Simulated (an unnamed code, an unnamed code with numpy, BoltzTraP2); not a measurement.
# Carriers in CdS (Greenockite), part 3 of 4

Aim: where do the bands of CdS (Greenockite) have their extrema, how heavy are electrons and holes, and what Seebeck coefficient follows?

unnamed code; DFT PBEsol, scalar-relativistic, plane waves, PAW.

So far, gap on the ground-state mesh (eV): 1.06 in steps 2, 3 and 5.

The database entry behind the starting cell differs from later determinations by our own check (about 0.35 % long), so it need not match the best structure at ambient conditions.

### 6. Transport from the interpolated bands

Boltzmann transport with one relaxation time: doping only moves the chemical potential, and τ drops out of the Seebeck and Hall coefficients.

This step: DFT PBEsol, scalar-relativistic, plane waves, PAW (unnamed code with numpy post-processing).

Numbers from this step:

| Item | Value |
| --- | --- |
| hole density-of-states mass at 300 K | 1.96 m_e, all valleys |
| electron density-of-states mass at 300 K | 0.122 m_e, all valleys; rough where light |
| gap used | 1.060 eV |

Rigid bands, constant relaxation time; rows that the mesh does not resolve are left out; y agrees with x. Transport, by row, the first 40 of 45 rows:

```
T (K)  doping (cm^-3, + holes)  mu - E_VBM (eV)  S x (uV/K)  S z (uV/K)  sigma/tau x (1/(Ω m s))  sigma/tau z (1/(Ω m s))  kappa_e/tau x (W/(m K s))  kappa_e/tau z (W/(m K s))  S² sigma/tau x (W/(m K² s))  S² sigma/tau z (W/(m K² s))  R_H, B along z (cm³/C)  Lorenz number (1e-8 V²/K²)  conductivity mass (m_e)  minority/majority carriers  mean S with tau ~ 1/DOS (uV/K)
  300                 -1.00e21             2.36        -8.6        -7.7                  5.77e19                  6.16e19                    4.21e14                    4.50e14                       4.29e9                       3.67e9                -0.00624                        2.43                    0.477                    1.50e-41                             3.1
  300                 -3.00e20            1.843       -14.2       -14.1                  2.66e19                  2.92e19                    1.94e14                    2.13e14                       5.38e9                       5.83e9                 -0.0209                        2.43                    0.308                    2.60e-32                            -0.7
  300                 -1.00e20            1.522       -23.1       -23.6                  1.22e19                  1.32e19                    8.82e13                    9.54e13                       6.50e9                       7.34e9                 -0.0625                        2.41                    0.225                    1.90e-26                            -4.6
  300                 -3.00e19            1.302       -43.6       -43.9                  4.72e18                  5.11e18                    3.35e13                    3.60e13                       8.98e9                       9.85e9                  -0.209                        2.36                    0.174                    3.10e-22                           -19.5
  300                 -1.00e19            1.184       -80.1       -80.2                  1.85e18                  1.98e18                    1.22e13                    1.31e13                      1.19e10                      1.28e10                  -0.625                        2.21                    0.149                    8.90e-20                           -54.5
  300                 -1.00e18            1.067      -227.8      -227.5                  2.08e17                  2.23e17                    1.20e12                    1.28e12                      1.08e10                      1.16e10                   -6.28                        1.92                    0.132                    8.30e-17                          -184.4
  300                 -1.00e17           0.9999      -418.7      -418.5                  2.12e16                  2.27e16                    1.18e11                    1.26e11                       3.71e9                       3.98e9                   -62.7                        1.85                     0.13                    1.10e-14                          -371.7
  300                  1.00e17            0.169       778.5       800.5                  2.43e15                  1.83e15                    1.41e10                    1.18e10                       1.47e9                       1.17e9                    86.9                           2                     1.26                    1.10e-14                           725.4
  300                  1.00e18           0.1093       580.2       602.2                  2.43e16                  1.83e16                    1.41e11                    1.18e11                       8.17e9                       6.65e9                    8.69                           2                     1.26                    1.10e-16                           527.2
  300                  3.00e18           0.0807       485.9       507.9                  7.27e16                  5.50e16                    4.25e11                    3.55e11                      1.72e10                      1.42e10                     2.9                           2                     1.27                    1.20e-17                             433
  300                  1.00e19           0.0487       383.2       405.2                  2.42e17                  1.84e17                    1.42e12                    1.19e12                      3.55e10                      3.02e10                   0.869                        2.01                     1.27                    1.10e-18                           330.8
  300                  3.00e19           0.0178       291.5       313.4                  7.21e17                  5.56e17                    4.29e12                    3.58e12                      6.12e10                      5.46e10                    0.29                        2.03                     1.27                    1.10e-19                           240.5
  300                  1.00e20          -0.0216       197.8       218.3                  2.35e18                  1.90e18                    1.45e13                    1.22e13                      9.20e10                      9.05e10                   0.088                        2.08                     1.28                    7.10e-21                           151.2
  300                  3.00e20          -0.0713       126.7       140.1                  6.79e18                  6.06e18                    4.43e13                    3.87e13                      1.09e11                      1.19e11                  0.0306                        2.16                     1.29                    3.50e-22                            90.1
  300                  1.00e21          -0.1639        67.8        70.6                  2.22e19                  2.16e19                    1.51e14                    1.47e14                      1.02e11                      1.08e11                 0.00963                        2.27                     1.28                    2.90e-24                            44.6
  600                 -3.00e20            1.836       -28.1       -28.5                  2.64e19                  2.90e19                    3.82e14                    4.18e14                      2.08e10                      2.36e10                  -0.021                        2.41                     0.31                    2.70e-16                            -1.4
  600                 -1.00e20            1.514       -46.7       -47.1                  1.20e19                  1.30e19                    1.69e14                    1.84e14                      2.61e10                      2.88e10                  -0.063                        2.35                    0.229                    4.10e-13                           -10.9
  600                 -3.00e19            1.288       -85.5       -85.8                  4.57e18                  4.93e18                    6.03e13                    6.50e13                      3.34e10                      3.63e10                  -0.211                         2.2                     0.18                    1.10e-10                           -44.9
  600                 -1.00e19            1.162      -144.5      -144.9                  1.73e18                  1.86e18                    2.10e13                    2.26e13                      3.62e10                      3.91e10                  -0.632                        2.02                    0.159                     3.70e-9                          -102.5
  600                 -3.00e18             1.07      -230.9      -231.1                  5.53e17                  5.94e17                    6.30e12                    6.79e12                      2.95e10                      3.17e10                   -2.11                         1.9                    0.149                     7.40e-8                          -184.8
  600                 -1.00e18            1.003      -319.7        -320                  1.88e17                  2.02e17                    2.09e12                    2.26e12                      1.92e10                      2.07e10                   -6.33                        1.86                    0.146                     8.00e-7                          -271.6
  600                 -1.00e17           0.8798      -515.4      -515.6                  1.90e16                  2.04e16                    2.09e11                    2.26e11                       5.05e9                       5.42e9                   -63.3                        1.84                    0.145                     8.70e-5                          -466.1
  600                  1.00e17           0.3962       879.5       895.1                  2.28e15                  2.02e15                    3.13e10                    2.89e10                       1.77e9                       1.62e9                    91.4                        2.32                     1.28                     8.80e-5                           741.2
  600                  1.00e18            0.277       682.7       698.6                  2.28e16                  2.02e16                    2.65e11                    2.37e11                      1.06e10                       9.86e9                    9.19                        1.94                     1.28                     8.70e-7                           628.5
  600                  3.00e18           0.2201       588.2         604                  6.84e16                  6.06e16                    7.93e11                    7.10e11                      2.37e10                      2.21e10                    3.07                        1.94                     1.28                     9.70e-8                           534.8
  600                  1.00e19           0.1573       484.8       500.5                  2.28e17                  2.02e17                    2.65e12                    2.37e12                      5.35e10                      5.07e10                    0.92                        1.94                     1.28                     8.60e-9                           431.8
  600                  3.00e19           0.0989       391.2       406.5                  6.82e17                  6.09e17                    7.94e12                    7.13e12                      1.04e11                      1.01e11                   0.307                        1.94                     1.29                    9.30e-10                           338.7
  600                  1.00e20           0.0313       290.8       304.8                  2.26e18                  2.05e18                    2.65e13                    2.40e13                      1.91e11                      1.90e11                  0.0927                        1.96                     1.29                    7.50e-11                           240.5
  600                  3.00e20          -0.0403       204.7       215.4                  6.70e18                  6.27e18                    8.02e13                    7.43e13                      2.81e11                      2.91e11                  0.0314                        1.99                     1.29                    6.30e-12                           159.2
  600                  1.00e21          -0.1497       122.2       127.4                  2.19e19                  2.15e19                    2.74e14                    2.68e14                      3.27e11                      3.50e11                 0.00965                        2.08                     1.29                    2.30e-13                            86.2
  900                 -3.00e20            1.826       -42.2       -42.6                  2.61e19                  2.86e19                    5.56e14                    6.06e14                      4.65e10                      5.19e10                 -0.0212                        2.36                    0.314                    8.20e-11                            -2.6
  900                 -1.00e20            1.499       -69.8       -70.5                  1.17e19                  1.27e19                    2.38e14                    2.59e14                      5.71e10                      6.30e10                 -0.0638                        2.27                    0.234                     1.70e-8                           -20.6
  900                 -3.00e19            1.266      -122.9      -123.4                  4.36e18                  4.70e18                    8.16e13                    8.83e13                      6.57e10                      7.15e10                  -0.213                        2.08                    0.189                     1.10e-6                             -71
  900                 -1.00e19            1.125      -193.5      -194.1                  1.61e18                  1.73e18                    2.82e13                    3.04e13                      6.03e10                      6.53e10                  -0.641                        1.95                    0.171                     2.10e-5                          -141.3
  900                 -3.00e18            1.009      -286.7      -287.2                  5.06e17                  5.44e17                    8.56e12                    9.24e12                      4.16e10                      4.48e10                   -2.14                        1.88                    0.163                     3.10e-4                          -233.3
  900                 -1.00e18           0.9171      -377.2      -377.8                  1.72e17                  1.84e17                    3.01e12                    3.23e12                      2.44e10                      2.63e10                   -6.39                        1.95                    0.161                       0.003                          -323.8
  900                 -1.00e17           0.7526      -514.9        -520                  2.21e16                  2.37e16                    1.64e12                    1.62e12                       5.86e9                       6.41e9                   -48.4                        8.01                        -                         0.2                          -500.6
  900                  1.00e17           0.6284       -67.3      -113.3                  7.14e15                  7.31e15                    4.09e12                    4.10e12                     32300000                     93900000                   -83.4                        63.2                        -                         0.2                          -622.8
  900                  1.00e18            0.467       701.4       706.3                  2.27e16                  2.15e16                    1.63e12                    1.72e12                      1.12e10                      1.07e10                    7.78                        8.28                     1.27                      0.0032                          -207.3
  900                  3.00e18           0.3819       641.3       651.1                  6.65e16                  6.27e16                    1.56e12                    1.52e12                      2.74e10                      2.66e10                    3.08                        2.63                      1.3                     3.50e-4                             381
```

Mean of the diagonal. Table of Seebeck coefficient by p-type doping:

```
p-type doping (cm^-3)  300 K (μV/K)  600 K (μV/K)  900 K (μV/K)
               1.0e17           786           885         -82.6
               1.0e18           588           688           703
               3.0e18           493           594           645
               1.0e19           390           490           545
               3.0e19           299           396           451
               1.0e20           205           296           349
               3.0e20           131           208           258
               1.0e21          68.7           124           166
```

Table of density of states by energy, zero at the valence-band maximum; read off at these points:

```
energy (eV)  density of states (states/eV/cell)
       -1.5                                4.17
       -1.4                                4.02
       -1.3                                4.46
       -1.2                                5.76
       -1.1                                6.24
       -1.0                                5.47
       -0.9                                4.65
       -0.8                                4.10
       -0.7                                3.10
       -0.6                                2.59
       -0.5                                2.23
       -0.4                                1.79
       -0.3                                1.40
       -0.2                                1.07
       -0.1                               0.701
        0.0                               0.063
        0.1                                   0
        0.2                                   0
        0.3                                   0
        0.4                                   0
        0.5                                   0
        0.6                                   0
        0.7                                   0
        0.8                                   0
        0.9                                   0
        1.0                                   0
        1.1                               0.006
        1.2                              0.0120
        1.3                                0.02
        1.4                              0.0380
        1.5                               0.052
        1.6                               0.056
        1.7                              0.0600
        1.8                               0.067
        1.9                              0.0890
        2.0                               0.129
        2.1                               0.139
        2.2                               0.157
        2.3                               0.167
        2.4                               0.194
        2.5                               0.237
```

The hot, lightly doped rows show conduction by both carriers. Its onset is set by the gap, which a semilocal level does not get right.

Settings: bands on 18×18×10 points, 1433 star functions (5 a point), sums on 108×108×60; no shift of the gap.

The thermal density-of-states mass of electrons, 0.12 mₑ, agrees with 0.12 mₑ from the curvature and the valley count.

Measured cost of this study's runs, whether or not they are used above (unnamed code, PBEsol, CdS, 4 atoms, cutoff 420 eV), all on 4 threads of Intel Xeon Platinum 8259CL at 2.50GHz (Skylake/Cascade Lake), shared host:

| run | k-mesh | dense mesh | wall time |
| --- | --- | --- | --- |
| SCF | 6×6×4 | – | 8.5 s |
| relaxation of atoms | 9×9×4 | – | 13 s |
| SCF, dense-mesh levels and bands, from a saved state | 9×9×4 | 18×18×10 | 15 s |
| SCF and states at listed k-points, from a saved state | 9×9×4 | – | 7.7 s |

(Part 3 of 4 ends here.)

[Launcher and loader lines and one remark on files are left out of these logs.]

[Logs are printed without paths, hosts, clocks, repeated set-up lines and the standing remarks that a program may print on its own settings, such as how far it seeks lower states.]

[Hosts, paths, dates, database ids (printed as entryN), source tags and the programs' standing remarks are cut or masked in the printed files.]
